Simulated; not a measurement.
# Polarisability and absorbance of two-dimensional MgH2O2 (model structure), part 2 of 2

Wanted: the polarisability per area and the absorbance of a MgH2O2 (model structure) sheet. The structure is a model built here, which may or may not match a known phase.

DFT, PBE, plane-wave PAW, default files, scalar-relativistic, independent-particle optical response without local fields.

So far: Starting point; Relaxation.

## (3) Ground state and bands

The self-consistent density comes first; it also tells whether there is a gap, which decides the occupations and the need for a Drude term.

This step: DFT, PBE, plane-wave PAW, default files, scalar-relativistic, ground state.

The cell differs from the one that the last finished run ended in (c 31.377 → 19.000 Å).

input.yaml

```yaml
crystal:
  lattice:
    - [3.1850461998, -0.0212432131, 0.0]
    - [1.6107338602, 2.7478185895, 0.0]
    - [0.0, 0.0, 19.0]
  atoms:
    - { symbol: Mg, position: [0.2951375562, 0.3662858038, 0.5] }
    - { symbol: O, position: [-0.0381750281, 0.0329675357, 0.5544054156] }
    - { symbol: O, position: [0.6284558243, 0.6995983881, 0.4455945844] }
    - { symbol: H, position: [0.9616423071, 0.0330861194, 0.6051328591] }
    - { symbol: H, position: [0.6283372406, 0.6997810529, 0.3948671409] }
kpoints:
  mp_grid: { grid: [10, 10, 1] }
  band_path:
    path:
      - [0.0, 0.0, 0.0]
      - [0.33334639, -0.33334639, 0.0]
      - [0.66665361, 0.33334639, 0.0]
      - [0.5, 0.5, 0.0]
      - [0.0, 0.0, 0.0]
    npoints: 15
scf:
  occupations: { method: fermi_dirac, width: 0.05 }
  n_extra_bands: 9
hamiltonian:
  xc: pbe
  pseudopotentials: { kind: paw }
output:
  forces: true
  stress: true
  populations: true
  write_bands: true
```

Run with:

```bash
> dft run input.yaml --threads 4 --pin off --max-ram 8192MiB --backend cpu --events-out ev --progress --plain --runs-dir out
```

Numbers of over 12 decimals in the logs are rounded to 6 here.

The log of the run:

```text
[...]
Crystal: 5 atoms, lattice volume = 166.937 Å³
Basis set: ecut = 420 eV, 3267 PW (Γ), exchange–correlation on 48×48×256 points (8 copies of the dense FFT grid, shifted against one another)
Bands: 21, of which v1, the nominal top of the filled ones, is band 12 counted from 1 (11 counted from 0)
Symmetry: 2 space group operations
[...]
k-points: 31 of 100 (time reversal used)
[...]
SCF iter   1: F=—  HF=-3094.014974 eV  |F-HF|=—  |Δ(HF+E_count)|=         —  Δρ=8.83e-4  dr2=3.80e-3  ethr=1.77e-3  ⟨swp⟩=6.1  Hψ=3532  notcnv=0  defer=6
[...]
SCF iter   6: F=-3094.014681 eV  HF=-3094.014681 eV  |F-HF|=1.34e-8  |Δ(HF+E_count)|=   1.19e-6  Δρ=3.08e-6  dr2=1.06e-8  ethr=4.17e-10  ⟨swp⟩=10.5  Hψ=3692  notcnv=0
SCF 1 converged in 6 iterations: F = -3094.014681 eV  dr2 = 1.06e-8
[...]
NSCF: frozen V_eff on 61 k-points
SCF converged after 6 iterations
Free energy (F): -3094.014681 eV
[...]
Internal energy: -3094.014681 eV  (E = F + TS)
E sigma→0 (E₀):  -3094.014681 eV
Fermi energy:    -0.996986 eV
[...]
--- Forces (eV/Å), atoms counted from 1 ---
  atom   1  Mg    -0.00001372     0.00002413     0.00000000
  atom   2  O     -0.00058962    -0.00002346     0.00429177
  atom   3  O      0.00032172     0.00049467    -0.00429177
  atom   4  H      0.00022898    -0.00019771     0.00413746
  atom   5  H      0.00005278    -0.00029789    -0.00413746
  max |Σ_I F_I| component: 2.50e-7 eV/Å
--- Stress (GPa, compression-positive) ---
        0.006154       0.001211      -0.000565
        0.001211       0.004713      -0.000321
       -0.000565      -0.000322       0.025913
  P = ⅓ Tr σ = 0.0123 GPa (0.123 kbar)
--- Band table (eV; the first three rows and the last of 31) ---
  k-point 0: bands = [... 8 lower, -3.2694, -3.2691, -2.7246, -2.7245, 0.6358, 1.0524, 2.0401, 2.9386, ... 5 higher]
  k-point 1: bands = [... 8 lower, -3.4718, -3.3212, -3.0073, -2.7531, 0.8930, 1.2290, 2.2489, 3.1313, ... 5 higher]
  k-point 2: bands = [... 8 lower, -3.9880, -3.5804, -3.4504, -2.8311, 1.5480, 1.7509, 2.8577, 3.6995, ... 5 higher]
  k-point 30: bands = [... 8 lower, -5.1876, -4.5530, -3.7564, -3.0413, 4.6878, 5.0336, 5.7284, 5.8057, ... 5 higher]
--- Löwdin populations: 5 sites ---
  site symbol       q [e]
     0     Mg      8.4165
     1      O      7.0586
     2      O      7.0586
     3      H      0.6224
     4      H      0.6224
  spilling = 0.009234 (of n_electrons = 24.000000)
```

Wall time 1.3 s (4 threads of AMD EPYC 9R45 (Zen 5), shared host); peak memory 0.53 GiB.

This step gave:

```
free energy                  : -3094.0147 eV
Fermi energy                 : -0.9970 eV
gap by band count            : 3.360 eV
electrons                    : 24
symmetry operations          : 2
gap on the k-mesh            : 3.360 eV
gap on the path              : 3.360 eV
least direct gap on the path : 3.360 eV
```

There is a gap, 3.36 eV on the path, so no carriers' term is needed.

Electronic bands along the path, in eV, zero at the Fermi level; v1 is the highest filled band, c1 the lowest empty one:

```
          point     v4     v3     v2     v1    c1    c2    c3    c4
              Γ  -2.27  -2.27  -1.73  -1.73  1.63  2.05  3.04  3.94
0.53 of the way  -3.46  -3.28  -2.57  -2.14  3.60  3.69  4.94  5.72
              X  -4.13  -3.24  -3.24  -2.90  6.90  6.91  8.07  8.19
0.53 of the way  -4.19  -3.55  -2.77  -2.05  5.69  6.04  6.73  6.81
             A1  -4.13  -3.24  -3.24  -2.90  6.90  6.91  8.07  8.19
0.53 of the way  -4.15  -3.45  -3.01  -2.36  6.05  6.29  7.05  7.12
              Y  -4.19  -3.56  -2.76  -2.04  5.68  6.03  6.72  6.80
0.47 of the way  -3.40  -2.94  -2.56  -1.90  3.14  3.29  4.47  5.28
              Γ  -2.27  -2.27  -1.73  -1.73  1.63  2.05  3.04  3.94
```

## (4) Spectrum

With the density converged, the vertical transitions are summed over the zone.

This step: DFT, PBE, plane-wave PAW, default files, scalar-relativistic, independent-particle optical response without local fields.

input.yaml, the sections that differ from step 3:

```yaml
kpoints:
  mp_grid: { grid: [10, 10, 1] }
scf:
  occupations: { method: fixed }
output:
  optics:
    e_range: [0, 10]
    de: 0.05
    sigma: 0.1
    nscf_kmesh: { grid: [15, 15, 1] }
    bands: { spectra_wanted_up_to: 10 }
# crystal, hamiltonian: as in step 3
```

The log of the run:

```text
[...]
Crystal: 5 atoms, lattice volume = 166.937 Å³
Basis set: ecut = 420 eV, 3267 PW (Γ)
Bands: 17, of which v1, the nominal top of the filled ones, is band 12 counted from 1 (11 counted from 0)
Symmetry: 2 space group operations
[...]
k-points: 31 of 100 (time reversal used)
[...]
SCF iter   1: F=—  HF=-3094.015013 eV  |F-HF|=—  |Δ(HF+E_count)|=         —  Δρ=9.02e-4  dr2=3.80e-3  ethr=1.77e-3  ⟨swp⟩=4.6  Hψ=2280  notcnv=0  defer=91
[...]
SCF iter   9: F=-3094.014673 eV  HF=-3094.014673 eV  |F-HF|=9.09e-13  |Δ(HF+E_count)|=  3.64e-11  Δρ=2.40e-8  dr2=4.85e-13  ethr=1.00e-12  ⟨swp⟩=10.4  Hψ=2469  notcnv=0
SCF 1 converged in 9 iterations: F = -3094.014673 eV  dr2 = 4.85e-13
[...]
output.optics: what the bands over the 30 summed would add to eps1, eps2 and the energy-loss function is held between a lower and an upper bound (10 Lanczos steps). eps1, eps2 and their loss function (loss_summed_bands) are given on every row as the summed bands alone make them. Along an axis, on a row where the two bounds hold the loss function to about 1 % of the greater of itself and 0.5 % of |1/eps|, its cell (loss_completed) is given, with the completed eps1 and eps2 that it is formed of (a cell that is left empty reads nan in the table and null in the record). The two bounds hold it so along every axis on all 201 rows up to 10.000 eV. [rest of the remark cut]
SCF converged after 9 iterations
Free energy (F): -3094.014673 eV
[...]
Internal energy: -3094.014673 eV  (E = F + TS)
E sigma→0 (E₀):  -3094.014673 eV
Fermi energy:    -2.724499 eV
[...]
--- Band table (eV; the first three rows and the last of 31) ---
  k-point 0: bands = [... 8 lower, -3.2694, -3.2692, -2.7246, -2.7245, 0.6370, 1.0542, 2.0380, 2.9390, ... 1 higher]
  k-point 1: bands = [... 8 lower, -3.4718, -3.3212, -3.0073, -2.7531, 0.8943, 1.2308, 2.2467, 3.1317, ... 1 higher]
  k-point 2: bands = [... 8 lower, -3.9880, -3.5804, -3.4504, -2.8311, 1.5494, 1.7526, 2.8554, 3.7001, ... 1 higher]
  k-point 30: bands = [... 8 lower, -5.1876, -4.5530, -3.7564, -3.0413, 4.6892, 5.0352, 5.7291, 5.8062, ... 1 higher]
```

The job ended after 7.9 s (4 threads; peak memory 0.92 GiB; 30 s of CPU time).

This step gave:

- static polarisability along x: 0.6337 Å
- onset (0.5 % absorbance, or the direct gap if higher): 3.362 eV
- strongest absorbance peak: 8.615 eV
- peak absorbance: 2.878 %
- least direct gap on the mesh: 3.362 eV
- bands summed: 30
- spectra valid up to: 14.33 eV
- program's estimate of the k-sum error in Im epsilon: 0.15 %
- electrons in the f-sum: 5.826

The absorbance of the free sheet, E ∥ x or y has structure finer than the step of the table below, so its rows give means over 0.5 eV, whole bins alone (the curve runs from 0 to 10 eV). Peaks (eV: height): 3.50: 0.966, 6.45: 1.45, 8.60: 2.87.

Table of absorbance of the free sheet, E ∥ x or y by photon energy; means over each step:

photon energy (eV), absorbance of the free sheet, E ∥ x or y (%) and a bar:
```
      2.5       0.00 
      3.0       0.00 
      3.5       0.73 ########
      4.0       0.68 #######
      4.5       0.69 ########
      5.0       0.73 ########
      5.5       0.60 #######
      6.0       0.57 ######
      6.5       1.32 ###############
      7.0       1.25 ##############
      7.5       1.25 ##############
      8.0       1.07 ############
      8.5       2.19 ########################
      9.0       2.73 ##############################
      9.5       2.66 #############################
```

Table of Im polarisability per area, E ∥ x or y by photon energy; read off at these points:

photon energy (eV), Im polarisability per area, E ∥ x or y (Å) and a bar:
```
    3.000      0.000 
    3.250      0.029 ##
    3.500      0.438 ########################
    3.750      0.337 ###################
    4.000      0.263 ###############
    4.250      0.226 #############
    4.500      0.251 ##############
    4.750      0.239 #############
    5.000      0.236 #############
    5.250      0.198 ###########
    5.500      0.171 ##########
    5.750      0.153 ########
    6.000      0.140 ########
    6.250      0.204 ###########
    6.450      0.359 ####################
    6.500      0.354 ####################
    6.750      0.313 #################
    7.000      0.283 ################
    7.250      0.264 ###############
    7.500      0.257 ##############
    7.750      0.275 ###############
    8.000      0.203 ###########
    8.250      0.182 ##########
    8.500      0.496 ############################
    8.600      0.541 ##############################
    8.750      0.524 #############################
    9.000      0.493 ###########################
    9.250      0.454 #########################
    9.500      0.456 #########################
    9.750      0.421 #######################
   10.000      0.439 ########################
```

Re polarisability per area, E ∥ x or y against photon energy:

photon energy (eV), Re polarisability per area, E ∥ x or y (Å) and a bar from the least value:
```
     0.00       0.63 ###
     0.25       0.63 ###
     0.50       0.64 ###
     0.75       0.64 ####
     1.00       0.64 ####
     1.25       0.65 ####
     1.50       0.66 #####
     1.75       0.67 ######
     2.00       0.68 #######
     2.25       0.70 ########
     2.50       0.72 ##########
     2.75       0.75 ############
     3.00       0.81 #################
     3.25       0.99 ##############################
     3.50       0.85 ####################
     3.75       0.66 #####
     4.00       0.63 ###
     4.25       0.65 #####
     4.50       0.62 ##
     4.75       0.64 ####
     5.00       0.59 
     5.25       0.59 
     5.50       0.61 #
     5.75       0.64 ####
     6.00       0.69 ########
     6.25       0.82 #################
     6.50       0.70 ########
     6.75       0.64 ####
     7.00       0.63 ###
     7.25       0.64 ####
     7.50       0.67 ######
     7.75       0.66 #####
     8.00       0.70 ########
     8.25       0.84 ##################
     8.50       0.96 ############################
     8.75       0.76 #############
     9.00       0.69 ########
     9.25       0.70 ########
     9.50       0.72 #########
     9.75       0.71 #########
    10.00       0.89 ######################
```

## (5) Static response with local fields

A static field by perturbation theory: the induced potential is included, and the Born charges come with it.

This step: DFT, PBE, plane-wave PAW, default files, scalar-relativistic, static field response by perturbation theory with local fields.

input.yaml: that of step 4 with these lines changed.

```diff
@@ -11,2 +11,3 @@
     - { symbol: H, position: [0.6283372406, 0.6997810529, 0.3948671409] }
+  periodic: [true, true, false]
 kpoints:
@@ -18,8 +19,2 @@
   pseudopotentials: { kind: paw }
-output:
-  optics:
-    e_range: [0, 10]
-    de: 0.05
-    sigma: 0.1
-    nscf_kmesh: { grid: [15, 15, 1] }
-    bands: { spectra_wanted_up_to: 10 }
+dielectric: {}
```

The log of the run:

```text
[...]
Warning: crystal.symmetry: narrowed to the stabiliser of the run's FFT grids — unitary ops 2 → 1. A dielectric: run reduces its k-points by its symmetry operations and, unless it solves one direction alone, fills in the field directions that it does not solve by them, which is exact only for operations that map its FFT grids onto themselves: under any other, a row that it fills in would bear another direction's share of the grids' error, or an atom's Born charges a like atom's. Excluded: 1 operation. The run can therefore solve more perturbations, solve them on more k-points, or both, and cost more. [rest of the remark cut]
[...]
Crystal: 5 atoms, lattice volume = 279.312 Å³
Basis set: ecut = 420 eV, 5519 PW (Γ), exchange–correlation on 48×48×432 points (8 copies of the dense FFT grid, shifted against one another)
Bands: 17, of which v1, the nominal top of the filled ones, is band 12 counted from 1 (11 counted from 0)
Symmetry: 2 space group operations
k-points: 52 of 100 (irreducible under 1 space group operation, time reversal used)
[...]
SCF iter   1: F=—  HF=-3094.014859 eV  |F-HF|=—  |Δ(HF+E_count)|=         —  Δρ=7.17e-4  dr2=3.83e-3  ethr=1.77e-3  ⟨swp⟩=4.9  Hψ=3788  notcnv=0  defer=149
[...]
SCF iter   9: F=-3094.014737 eV  HF=-3094.014737 eV  |F-HF|=8.64e-12  |Δ(HF+E_count)|=  2.36e-10  Δρ=4.57e-8  dr2=2.59e-12  ethr=1.00e-12  ⟨swp⟩=13.1  Hψ=4514  notcnv=0
SCF 1 converged in 9 iterations: F = -3094.014737 eV  dr2 = 2.59e-12
[...]
DFPT response loops at Γ: preconditioner auto → none (the input reference at scf.mixing.eps_inf says where Resta's filter doesn't serve); β = 0.50; Broyden in place of MSR1
SCF converged after 9 iterations
Free energy (F): -3094.014737 eV
[...]
Internal energy: -3094.014737 eV  (E = F + TS)
E sigma→0 (E₀):  -3094.014737 eV
Fermi energy:    -4.573585 eV
[...]
--- Band table (eV; the first three rows and the last of 52) ---
  k-point 0: bands = [... 8 lower, -5.1184, -5.1182, -4.5737, -4.5736, -1.2100 (-1.2100°), -0.8056 (-0.8057°), 0.2282, 0.2843, ... 1 higher]
  k-point 1: bands = [... 8 lower, -5.3208, -5.1701, -4.8562, -4.6021, -0.9523 (-0.9523°), -0.6284 (-0.6285°), 0.4325, 0.4799, ... 1 higher]
  k-point 2: bands = [... 8 lower, -5.8370, -5.4293, -5.2994, -4.6801, -0.2966 (-0.2966°), -0.1049 (-0.1049°), 1.0345, 1.0654, ... 1 higher]
  k-point 51: bands = [... 8 lower, -7.0366, -6.4021, -5.6053, -4.8903, 2.8392, 3.1844 (3.1844°), 3.8828 (3.8828°), 3.9561, ... 1 higher]
  ° read free of the cell's end (the report's vacuum.weakly_bound_levels)
--- Dielectric response (ions clamped): 3 representative field directions + reference, on 52 of 100 k-points (Σ response iterations 21) ---
  ε∞ (high-frequency dielectric tensor):
        1.244159    -0.000005     0.000003
       -0.000005     1.244165     0.000002
        0.000003     0.000002     1.103844
  α∞ (the layer's polarisability for a field applied outside it; Å, Gaussian; ε∞ is over the cell's 31.790 Å):
        0.617667    -0.000013     0.000008
       -0.000013     0.617682     0.000004
        0.000008     0.000004     0.262703
  Born effective charges Z* (e; rows j = field, columns β = displacement):
    site 0:
         2.07490   -0.00002   -0.00003
        -0.00002    2.07492   -0.00002
        -0.00002   -0.00001    0.71594
    site 1:
        -1.38739   -0.00001   -0.00010
        -0.00001   -1.38742    0.00010
        -0.00006    0.00006   -0.38522
    site 2:
        -1.38742    0.00001    0.00004
         0.00001   -1.38739   -0.00013
         0.00002   -0.00009   -0.38522
    site 3:
         0.34996    0.00001    0.00014
         0.00001    0.34995   -0.00013
         0.00008   -0.00007    0.02726
    site 4:
         0.34996    0.00001   -0.00004
         0.00001    0.34994    0.00019
        -0.00002    0.00010    0.02726
  Z* charge neutrality: 2.650e-5 e pre-enforcement
  k-mesh period / interband length: 31.9 Å / 1.16 Å = 27.46 at k = (0.0000, 0.0000, 0.0000), direct gap 3.364 eV — 14 or more, which is no proof of convergence; an axis of the mesh has one division: compare the results on two meshes, or along an axis of vacuum in a longer cell
```

The job ended after 9.6 s (4 threads; peak memory 1.2 GiB; 36 s of CPU time).

Read-outs, printed or worked out from the files:

| Quantity | Value |
| --- | --- |
| static polarisability along x | 0.6177 Å |

Polarisability per area with local fields (Å):

```
0.6177 0.0000 0.0000
0.0000 0.6177 0.0000
0.0000 0.0000 0.2627
```

Diagonal elements. Born, by row:

| atom | Z*xx (e) | Z*yy (e) | Z*zz (e) |
| --- | --- | --- | --- |
| Mg1 | 2.075 | 2.075 | 0.716 |
| O2 | -1.387 | -1.387 | -0.385 |
| O3 | -1.387 | -1.387 | -0.385 |
| H4 | 0.35 | 0.35 | 0.027 |
| H5 | 0.35 | 0.35 | 0.027 |

The principal values of the polarisability per area with local fields are 0.2627, 0.6177 and 0.6177 Å.

## (6) What came out

```json
{
  "gap on the path": "3.36 eV",
  "least direct gap on the path": "3.36 eV",
  "static polarisability along x": "0.634 Å",
  "onset (0.5 % absorbance, or the direct gap if higher)": "3.36 eV",
  "strongest absorbance peak": "8.62 eV",
  "peak absorbance": "2.88 %",
  "static polarisability along x (static response with local fields)": "0.618 Å"
}
```

At this level (PBE, independent particles) the MgH2O2 sheet has a static in-plane polarisability of 0.63 Å (0.62 Å with local fields) and absorbs 0.0 % of green light at normal incidence. The gap on the path is direct, 3.36 eV. In the base run the highest peak of the absorbance is 2.9 % of normally incident light, at 8.62 eV (E ∥ x, up to 10 eV). With local fields and the functional's kernel the static response is 0.618 against 0.634 for independent particles (-3 %). In the base spectrum excitons and phonon-assisted transitions are missing, and so are local fields; PBE gaps are as a rule too small, which pulls the onset down and the polarisability up. In the base run ε includes the program's bounded estimate of what the bands above those summed add. In the base run the cell is 19.0 Å high, and the in-plane polarisability is (ε − 1) times that height over 4π; a run in another cell uses its own height.

[Logs are printed without paths, hosts, clocks, repeated set-up lines and the standing remarks that a program may print on its own settings, such as how far it seeks lower states.]

[Hosts, paths, dates, database ids (printed as entryN), source tags and the programs' standing remarks are cut or masked in the printed files.]
